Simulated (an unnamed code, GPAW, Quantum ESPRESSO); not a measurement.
# Angle-resolved view of monolayer VO2F, part 9 of 10

Aim: the bands that angle-resolved photoemission would see on monolayer VO2F, and the vacuum level.

unnamed code, Quantum ESPRESSO 7.5 and GPAW 26.7.0; DFT, PBEsol+U, plane-wave PAW, default files, scalar-relativistic (the session's first sound run).

So far, gap on the k-mesh (eV): step 3 (relaxation, PBEsol+U) 2.64; step 4 (bands by layer, PBEsol+U) 2.64; step 5 (with LDA, LDA+U) 2.58; step 6 (Quantum ESPRESSO: self-consistent run) 2.63; step 10 (the same cell in GPAW, PBEsol+U, GPAW) 2.67.

### 11. GPAW with atomic orbitals

This step: DFT, PBEsol+U, PAW datasets of GPAW, numerical atomic orbitals (LCAO), scalar-relativistic (GPAW 26.7.0).

An atomic-orbital basis pays off in large cells; this run shows what it costs in accuracy.

Contents of run.py:

```python
import json
import numpy as np
from ase import Atoms
from ase.parallel import paropen
from gpaw import GPAW, PW, FermiDirac, Mixer, MixerDif, setup_paths

setup_paths.insert(0, '.')
atoms = Atoms(['F', 'O', 'V', 'O'],
              cell=[[3.128476, -0.0, -0.0], [-0.0, 4.132, 0.0], [-0.0, 0.0, 17.45319]],
              scaled_positions=[[0.5, 0.634205, 0.568842], [0.5, 0.155785, 0.472569], [0.5, 0.540686, 0.472815], [-0.0, 0.642543, 0.429965]],
              pbc=(True, True, False),
              magmoms=[0.0, 0.0, 2.0, 0.0])
params = dict(mode='lcao',
              xc='PBEsol',
              kpts={'size': (8, 6, 1), 'gamma': True},
              occupations=FermiDirac(0.02),
              nbands=-8,
              maxiter=200,
              txt='gs.txt',
              basis='dzp',
              h=0.2,
              mixer=MixerDif(0.05, 8, 80),
              poissonsolver={'dipolelayer': 'xy'},
              setups={'V': ':d,3.25'})
atoms.calc = calc = GPAW(**params)
atoms.get_potential_energy()
ef = calc.get_fermi_level()
nk, ns = len(calc.get_ibz_k_points()), calc.get_number_of_spins()
out = dict(free=atoms.get_potential_energy(force_consistent=True), ef=ef, nel=calc.get_number_of_electrons(), cell=atoms.cell[:], frac=atoms.get_scaled_positions(wrap=False),
           eig=[[calc.get_eigenvalues(k, s) for k in range(nk)] for s in range(ns)], forces=atoms.get_forces(apply_constraint=False), moments=atoms.get_magnetic_moments())
out['v'] = calc.get_electrostatic_potential().mean(axis=(0, 1))
out['site_potential'] = calc.get_atomic_electrostatic_potentials()
dos = calc.dos(shift_fermi_level=False)
e = ef + np.arange(-30, 12, 0.05)
out['e'], out['dos'] = e - ef, dos.raw_dos(e, width=0.12)
kpts = [[0.5, 0.0, 0.0], [0.464286, 0.0, 0.0], [0.428571, 0.0, 0.0], [0.392857, 0.0, 0.0], ..., [0.5, 0.05, 0.0]]  # list cut here
bands = calc.fixed_density(kpts=kpts, symmetry='off', txt='bands.txt')
out['band_e'] = [[bands.get_eigenvalues(k, s) for k in range(len(kpts))] for s in range(ns)]
bands.write('bands.gpw', mode='all')
with paropen('out.json', 'w') as f:
    json.dump(out, f, default=lambda a: a.tolist())
```

The run is started by

```console
> gpaw-setup -f PBEsol F > setup.log
> gpaw-setup -f PBEsol O > setup.log
> gpaw-setup -f PBEsol V > setup.log
> OMP_NUM_THREADS=1 mpirun -n 4 gpaw python run.py > run.log
```

Numbers of over 12 decimals in the logs are rounded to 6 here.

Output:

```text
__  _  _
 | _ |_)|_||  |
 |__||  | ||/\| - 26.7.0

units:  Angstrom and eV
cores:  4
OpenMP: True

Versions:

Paths:

Git-hashes:

OMP_NUM_THREADS: 1

Environment variables:
  GPAW_CPUPY:          False
  GPAW_DEBUG:          False
  GPAW_MPI_BACKEND:    cgpaw
  GPAW_MPI_OPTIONS:    None
  GPAW_NO_C_EXTENSION: False
  GPAW_NO_GPU_MPI:     False
  GPAW_TRACE:          False
  GPAW_USE_GPUS:       False

Input parameters:
  mode=LCAO(),
  basis={'default': 'dzp'},
  h=0.2,
  kpts=MonkhorstPack(size=(8, 6, 1), gamma=True),
  maxiter=200,
  mixer=Pulay(name='pulay', nmaxold=8, beta=0.05, weight=80, sigma=0.015, g_ss=None),
  nbands=-8,
  occupations=Occupations(name='fermi-dirac', width=0.02, fixmagmom=False),
  poissonsolver=PoissonSolver(dipolelayer='xy'),
  setups={'V': ':d,3.25'},
  xc=XC(name='PBEsol')
    .-------.
   /|       |
  / |       |
 *  |       |
 |  |       |
 |  |       |
 |  |       |
 |  |       |
 |  |       |
 |  |       |
 |  |  F    |
 |  |       |
 |  |  V    |
 | O|       |
 |  |O      |
 |  |       |
 |  |       |
 |  |       |
 |  |       |
 |  |       |
 |  |       |
 |  .-------.
 | /       /
 |/       /
 *-------*

Atoms  # Å, Bohr magnetons
|   | symbol |        x |        y |        z |    initial magnetic moments |
|---|--------|----------|----------|----------|-----------------------------|
| 0 |      F | 1.564238 | 2.620535 | 9.928108 | ( 0.0000,  0.0000,  0.0000) |
| 1 |      O | 1.564238 | 0.643704 | 8.247837 | ( 0.0000,  0.0000,  0.0000) |
| 2 |      V | 1.564238 | 2.234115 | 8.252130 | ( 0.0000,  0.0000,  2.0000) |
| 3 |      O | 0.000000 | 2.654988 | 7.504261 | ( 0.0000,  0.0000,  0.0000) |

Unit cell  # Å
| periodic |         x |         y |         z |   lengths |    angles |
|----------|-----------|-----------|-----------|-----------|-----------|
|      yes |  3.128476 | -0.000000 | -0.000000 |  3.128476 | 90.000000 |
|      yes | -0.000000 |  4.132000 |  0.000000 |  4.132000 | 90.000000 |
|       no | -0.000000 |  0.000000 | 17.453190 | 17.453190 | 90.000000 |

Number of symmetries: 2
Symmetry operations  # r_c * U_cc + t_c -> r_c
|   | kind |            matrix            |
|---|------|------------------------------|
| 0 |  E   |  1, 0, 0,  0, 1, 0,  0, 0, 1 |
| 1 |  σ   | -1, 0, 0,  0, 1, 0,  0, 0, 1 |

BZ-sampling:
  Number of BZ points: 48
  Number of IBZ points: 20

  Monkhorst-Pack size: [8, 6, 1]
  Monkhorst-Pack shift: [0.0625, 0.083333, 0.0]

K-points  # in reciprocal-cell coordinates
|     |                                coordinates |     weight |
|-----|--------------------------------------------|------------|
|   0 | (  0.00000000,   0.00000000,   0.00000000) | 0.02083333 |
|   1 | (  0.00000000,   0.16666667,   0.00000000) | 0.04166667 |
|   2 | (  0.00000000,   0.33333333,   0.00000000) | 0.04166667 |
|   3 | (  0.00000000,   0.50000000,   0.00000000) | 0.02083333 |
|   4 | (  0.12500000,   0.00000000,   0.00000000) | 0.04166667 |
|   5 | (  0.12500000,   0.16666667,   0.00000000) | 0.08333333 |
|   6 | (  0.12500000,   0.33333333,   0.00000000) | 0.08333333 |
|   7 | (  0.12500000,   0.50000000,   0.00000000) | 0.04166667 |
|   8 | (  0.25000000,   0.00000000,   0.00000000) | 0.04166667 |
|   9 | (  0.25000000,   0.16666667,   0.00000000) | 0.08333333 |
| ... |                                            |            |
|  19 | (  0.50000000,   0.50000000,   0.00000000) | 0.02083333 |

basis functions: 68
Spin-components: 2 (collinear spins)
Bands:           25
Projectors:      21
Spin-degeneracy: 1
Datatype:        <class 'complex'>

  Storage: CPU
  Wave functions: 1_088_000 bytes (272_000 per core)

Parallelization:
  kpt:    4
  domain: 1
  band:   1

Density:
  Valence electrons: 32.0
  Components: 2
  Grid points: [16 20 88]
  Charge: 0.0  # |e|

Potential:
  Grid points: [16 20 88]

species:
  F:
    name:    Fluorine
    Z:       9.0
    valence: 7
    core:    2
    charge:  0.0  # [|e|]
    compensation charges:
      type: gauss
      rc: 0.20  # [Å]
      lmax: 2
    cutoffs:
      filter: 1.14  # [Å]
      core: 0.74  # [Å]
    projectors
    | kind |    occ | energy [eV] | rcut [Å] |
    |------|--------|-------------|----------|
    |   2s |  2.000 |     -29.719 |    0.635 |
    |   2p |  5.000 |     -11.050 |    0.635 |
    |    s |        |      -2.507 |    0.635 |
    |    p |        |      16.162 |    0.635 |
    |    d |        |       0.000 |    0.635 |

    LCAO basis set for F:
      Name: dzp
      File: F.dzp.basis.gz
      Number of radial functions: 5
      Number of spherical harmonics: 13
        l=0, rc=3.8594 Bohr: 2s-sz confined orbital
        l=1, rc=4.8750 Bohr: 2p-sz confined orbital
        l=0, rc=2.0156 Bohr: 2s-dz split-valence wave
        l=1, rc=2.6094 Bohr: 2p-dz split-valence wave
        l=2, rc=4.8750 Bohr: d-type Gaussian polarization
      Number of RI-basis functions 0

  O:
    name:    Oxygen
    Z:       8.0
    valence: 6
    core:    2
    charge:  0.0  # [|e|]
    compensation charges:
      type: gauss
      rc: 0.21  # [Å]
      lmax: 2
    cutoffs:
      filter: 1.17  # [Å]
      core: 0.83  # [Å]
    projectors
    | kind |    occ | energy [eV] | rcut [Å] |
    |------|--------|-------------|----------|
    |   2s |  2.000 |     -23.808 |    0.688 |
    |   2p |  4.000 |      -8.972 |    0.598 |
    |    s |        |       3.404 |    0.688 |
    |    p |        |      18.239 |    0.598 |
    |    d |        |       0.000 |    0.619 |

    LCAO basis set for O:
      Name: dzp
      File: O.dzp.basis.gz
      Number of radial functions: 5
      Number of spherical harmonics: 13
        l=0, rc=4.3438 Bohr: 2s-sz confined orbital
        l=1, rc=5.3906 Bohr: 2p-sz confined orbital
        l=0, rc=2.2969 Bohr: 2s-dz split-valence wave
        l=1, rc=2.8906 Bohr: 2p-dz split-valence wave
        l=2, rc=5.3906 Bohr: d-type Gaussian polarization
      Number of RI-basis functions 0

  V:
    name:    Vanadium
    Z:       23.0
    valence: 13
    core:    10
    charge:  0.0  # [|e|]
    Hubbard: {U: 3.25,  # eV
              l: 2,
              scale: True}
    compensation charges:
      type: gauss
      rc: 0.37  # [Å]
      lmax: 2
    cutoffs:
      filter: 2.14  # [Å]
      core: 0.96  # [Å]
    projectors
    | kind |    occ | energy [eV] | rcut [Å] |
    |------|--------|-------------|----------|
    |   3s |  2.000 |     -70.022 |    1.254 |
    |   4s |  2.000 |      -4.715 |    1.254 |
    |   3p |  6.000 |     -43.949 |    1.281 |
    |   4p |  0.000 |      -1.426 |    1.281 |
    |   3d |  3.000 |      -5.183 |    1.169 |
[...]
lmax: 2
    cutoffs:
      filter: 1.17  # [Å]
      core: 0.83  # [Å]
    projectors
    | kind |    occ | energy [eV] | rcut [Å] |
    |------|--------|-------------|----------|
    |   2s |  2.000 |     -23.808 |    0.688 |
    |   2p |  4.000 |      -8.972 |    0.598 |
    |    s |        |       3.404 |    0.688 |
    |    p |        |      18.239 |    0.598 |
    |    d |        |       0.000 |    0.619 |

    LCAO basis set for O:
      Name: dzp
      File: O.dzp.basis.gz
      Number of radial functions: 5
      Number of spherical harmonics: 13
        l=0, rc=4.3438 Bohr: 2s-sz confined orbital
        l=1, rc=5.3906 Bohr: 2p-sz confined orbital
        l=0, rc=2.2969 Bohr: 2s-dz split-valence wave
        l=1, rc=2.8906 Bohr: 2p-dz split-valence wave
        l=2, rc=5.3906 Bohr: d-type Gaussian polarization
      Number of RI-basis functions 0

  V:
    name:    Vanadium
    Z:       23.0
    valence: 13
    core:    10
    charge:  0.0  # [|e|]
    Hubbard: {U: 3.25,  # eV
              l: 2,
              scale: True}
    compensation charges:
      type: gauss
      rc: 0.37  # [Å]
      lmax: 2
    cutoffs:
      filter: 2.14  # [Å]
      core: 0.96  # [Å]
    projectors
    | kind |    occ | energy [eV] | rcut [Å] |
    |------|--------|-------------|----------|
    |   3s |  2.000 |     -70.022 |    1.254 |
    |   4s |  2.000 |      -4.715 |    1.254 |
    |   3p |  6.000 |     -43.949 |    1.281 |
    |   4p |  0.000 |      -1.426 |    1.281 |
    |   3d |  3.000 |      -5.183 |    1.169 |
    |    d |        |      22.028 |    1.169 |

    LCAO basis set for V:
      Name: dzp
      File: V.dzp.basis.gz
      Number of radial functions: 11
      Number of spherical harmonics: 29
        l=0, rc=3.2656 Bohr: 3s-sz confined orbital
        l=0, rc=9.5312 Bohr: 4s-sz confined orbital
        l=1, rc=3.6719 Bohr: 3p-sz confined orbital
        l=1, rc=12.8750 Bohr: 4p-sz confined orbital
        l=2, rc=6.0938 Bohr: 3d-sz confined orbital
        l=0, rc=2.0625 Bohr: 3s-dz split-valence wave
        l=0, rc=5.7656 Bohr: 4s-dz split-valence wave
        l=1, rc=2.4062 Bohr: 3p-dz split-valence wave
        l=1, rc=7.8906 Bohr: 4p-dz split-valence wave
        l=2, rc=3.6562 Bohr: 3d-dz split-valence wave
        l=1, rc=9.5312 Bohr: p-type Gaussian polarization
      Number of RI-basis functions 0

Reference energy: -32566.685559  # eV

eigensolver:
  <gpaw.new.lcao.eigensolver.LCAOEigensolver object at 0x59fb53b74b90>
density mixing:
  Pulay-Mixer
  Linear mixing parameters: 0.05
  Old densities: 8
  Fourier metric: weight=80, sigma=0.015

occupation numbers:
  Fermi-Dirac:
    width: 0.0200  # eV

FastPoissonSolver using
    Stencil: 6*3+1=19 point O(h^6) finite-difference Laplacian
    FFT axes: [np.int64(0), np.int64(1)]
    FST axes: [np.int64(2)]

Dipole correction along z-axis
xc functional:
  name: PBEsol with 2 nearest neighbor stencil
interpolation: tri-quintic # 5. degree polynomial

convergence criteria:
- Maximum [total energy] change in last 3 cyles: 0.0005 eV / valence electron
- Maximum integral of absolute [dens]ity change: 0.0001 electrons / valence electron
- Maximum integral of absolute [eigenst]ate change: 4e-08 eV^2 / valence electron
maximum number of iterations: 200

SCF iterations
|iter     |      energy | eigst |  dens |  magmom |
|---------|-------------|-------|-------|---------|
|iter:   1|  -26.599319 |      c|       |  +1.9728|
|iter:   2|  -25.463376 |      c| -0.77 |  +1.8742|
|iter:   3|  -24.456730 |      c| -0.83 |  +1.4694|
|iter:   4|  -24.297219 |      c| -1.05 |  +1.4897|
|iter:   5|  -24.685134 |      c| -1.09 |  +0.9507|
|iter:   6|  -24.706853 |      c| -1.21 |  +0.6173|
|iter:   7|  -24.810197 |      c| -1.45 |  +0.2047|
|iter:   8|  -24.834782 |      c| -1.73 |  +0.1667|
|iter:   9|  -24.877898 |      c| -1.64 |  +0.0017|
|iter:  10|  -24.877142 |      c| -1.73 |  -0.0199|
|iter:  11|  -24.887164c|      c| -1.91 |  +0.0009|
|iter:  12|  -24.903595 |      c| -1.94 |  -0.0231|
|iter:  13|  -24.910034 |      c| -2.11 |  -0.0182|
|iter:  14|  -24.909726c|      c| -2.45 |  +0.0046|
|iter:  15|  -24.912269c|      c| -2.55 |  +0.0023|
|iter:  16|  -24.912271c|      c| -2.90 |  +0.0032|
|iter:  17|  -24.912471c|      c| -2.94 |  +0.0100|
|iter:  18|  -24.912516c|      c| -3.00 |  +0.0109|
|iter:  19|  -24.912596c|      c| -3.06 |  +0.0048|
|iter:  20|  -24.912624c|      c| -3.34 |  +0.0024|
|iter:  21|  -24.912630c|      c| -3.44 |  +0.0011|
|iter:  22|  -24.912632c|      c| -3.76 |  +0.0000|
|iter:  23|  -24.912632c|      c| -3.86 |  -0.0001|
|iter:  24|  -24.912637c|      c| -3.89 |  +0.0000|
|iter:  25|  -24.912637c|      c| -4.24c|  +0.0001|

Converged in 25 steps
Energy contributions relative to reference atoms: (reference = -32566.685559)

Energy contributions:
  Kinetic:          24.415835
  Coulomb:         -30.324716
  Zero:              1.096326
  External:          0.000000
  Xc:              -20.100083
  Entropy:          -0.000000
  Spinorbit:         0.000000
  ----------------------------
  Free energy:     -24.912637
  Extrapolated:    -24.912637

dipole moment: (-8.796837, -1.142171, -0.081308)  # |e|*Ang

Total magnetic moment: (0.000000, 0.000000, 0.000076)

Local magnetic moments
|        x |        y |         z |
|----------|----------|-----------|
| 0.000000 | 0.000000 |  0.000205 |  # F    0
| 0.000000 | 0.000000 | -0.000579 |  # O    1
| 0.000000 | 0.000000 |  0.000515 |  # V    2
| 0.000000 | 0.000000 |  0.000385 |  # O    3

Fermi level: -7.542
Eigenvalues  # (at kpt = [0.000, 0.000, 0.000])
| band index |      eig [eV] | occ [0-1] |      eig [eV] | occ [0-1] |
|------------|---------------|-----------|---------------|-----------|
|          0 |       -72.513 |     1.000 |       -72.512 |     1.000 |
|        ... |               |           |               |           |
|          8 |       -11.941 |     1.000 |       -11.940 |     1.000 |
|          9 |       -11.342 |     1.000 |       -11.341 |     1.000 |
|         10 |       -11.127 |     1.000 |       -11.126 |     1.000 |
|         11 |       -10.481 |     1.000 |       -10.481 |     1.000 |
|         12 |       -10.436 |     1.000 |       -10.436 |     1.000 |
|         13 |        -9.800 |     1.000 |        -9.801 |     1.000 |
|         14 |        -9.301 |     1.000 |        -9.301 |     1.000 |
|         15 |        -9.059 |     1.000 |        -9.059 |     1.000 |
|         16 |        -5.006 |     0.000 |        -5.005 |     0.000 |
|         17 |        -4.523 |     0.000 |        -4.521 |     0.000 |
|         18 |        -3.019 |     0.000 |        -3.019 |     0.000 |
|         19 |        -2.657 |     0.000 |        -2.657 |     0.000 |
|         20 |        -2.234 |     0.000 |        -2.234 |     0.000 |
|         21 |        -0.430 |     0.000 |        -0.431 |     0.000 |
|         22 |         0.303 |     0.000 |         0.303 |     0.000 |
|         23 |         5.565 |     0.000 |         5.565 |     0.000 |
|         24 |         6.660 |     0.000 |         6.660 |     0.000 |

Gap: 2.584 eV
Transition (v -> c):
  (s=0, k=11, n=15, [0.25, 0.50, 0.00]) -> (s=0, k=16, n=16, [0.50, 0.00, 0.00])
Direct/indirect transitions are different
Direct gap: 2.976 eV
Transition at: (s=0->1, k=19, n=15, [0.50, 0.50, 0.00])
vacuum-level: 0.000  # V
Workfunctions: 8.111, 6.973 eV (top, bottom)

Forces  # eV/Ang
|       x |        y |        z |
|---------|----------|----------|
| 0.00000 |  0.24278 |  1.28518 |  # F    0
| 0.00000 | -1.05549 |  0.05317 |  # O    1
| 0.00000 |  0.35133 | -0.54317 |  # V    2
| 0.00000 |  0.49461 | -0.62650 |  # O    3

```

This step gave:

| Property | Result |
| --- | --- |
| free energy | -24.91 eV |
| Fermi energy | -7.542 eV |
| gap on the k-mesh | 2.584 eV |
| ionisation potential, upper face | 8.649 eV |
| upper vacuum level less the lowest empty level (Kohn–Sham affinity) | 6.065 eV |
| ionisation potential, lower face | 7.511 eV |

A(k,E), total, spin up over k along the path and E. Zero: valence-band maximum.

Ten even steps from '_' (0.04 eV⁻¹) to '@' (4.14 eV⁻¹), each cell a mean:
```
++==------....__________..............--======++++++++++++++
::--====::::::::::::::----==============--::..............::
..--==========------------::::::::::::--======----::::::....
====::................____________________..----======++++++
..____________________________________________________......
____________________________________________________________
____________________________________________________________
____________________________________________________________
__________________________......::::::::::::::::::..________
....................::::----::::::............::::::--::....
++++++==------==++++++==--------------------==++++++++++++++
####%%##******++==================--::::----::....::::==**##
..::::==++++====++==----::::::::::==++==::....__....::--::..
====++++**####**++++++++++++++++++==--::--------------::----
++++++++++==++++******==--::::::::--==++++========++******++
##**++==========++++**##%%########******##%%@@@@@@@@%%%%####
::--------==------------==++++++********++++++++++==----::::
__________________________..................________________
____________________________________________________________
____________________________________________________________
____________________________________________________________
____________________________________________________________
```
Columns: k along the path (Å⁻¹) from 0 to 3.53; rows upwards: E (eV) from -7.16 to 4.52.

[end of part 9 of 10]

[Logs are printed without paths, hosts, clocks, repeated set-up lines and the standing remarks that a program may print on its own settings, such as how far it seeks lower states.]

[Hosts, paths, dates, database ids (printed as entryN), source tags and the programs' standing remarks are cut or masked in the printed files.]

[Maps of the electrostatic potential energy from the unnamed code leave out the sawtooth potential of an applied field or a dipole correction, so their vacuum need not be flat; work functions include it.]
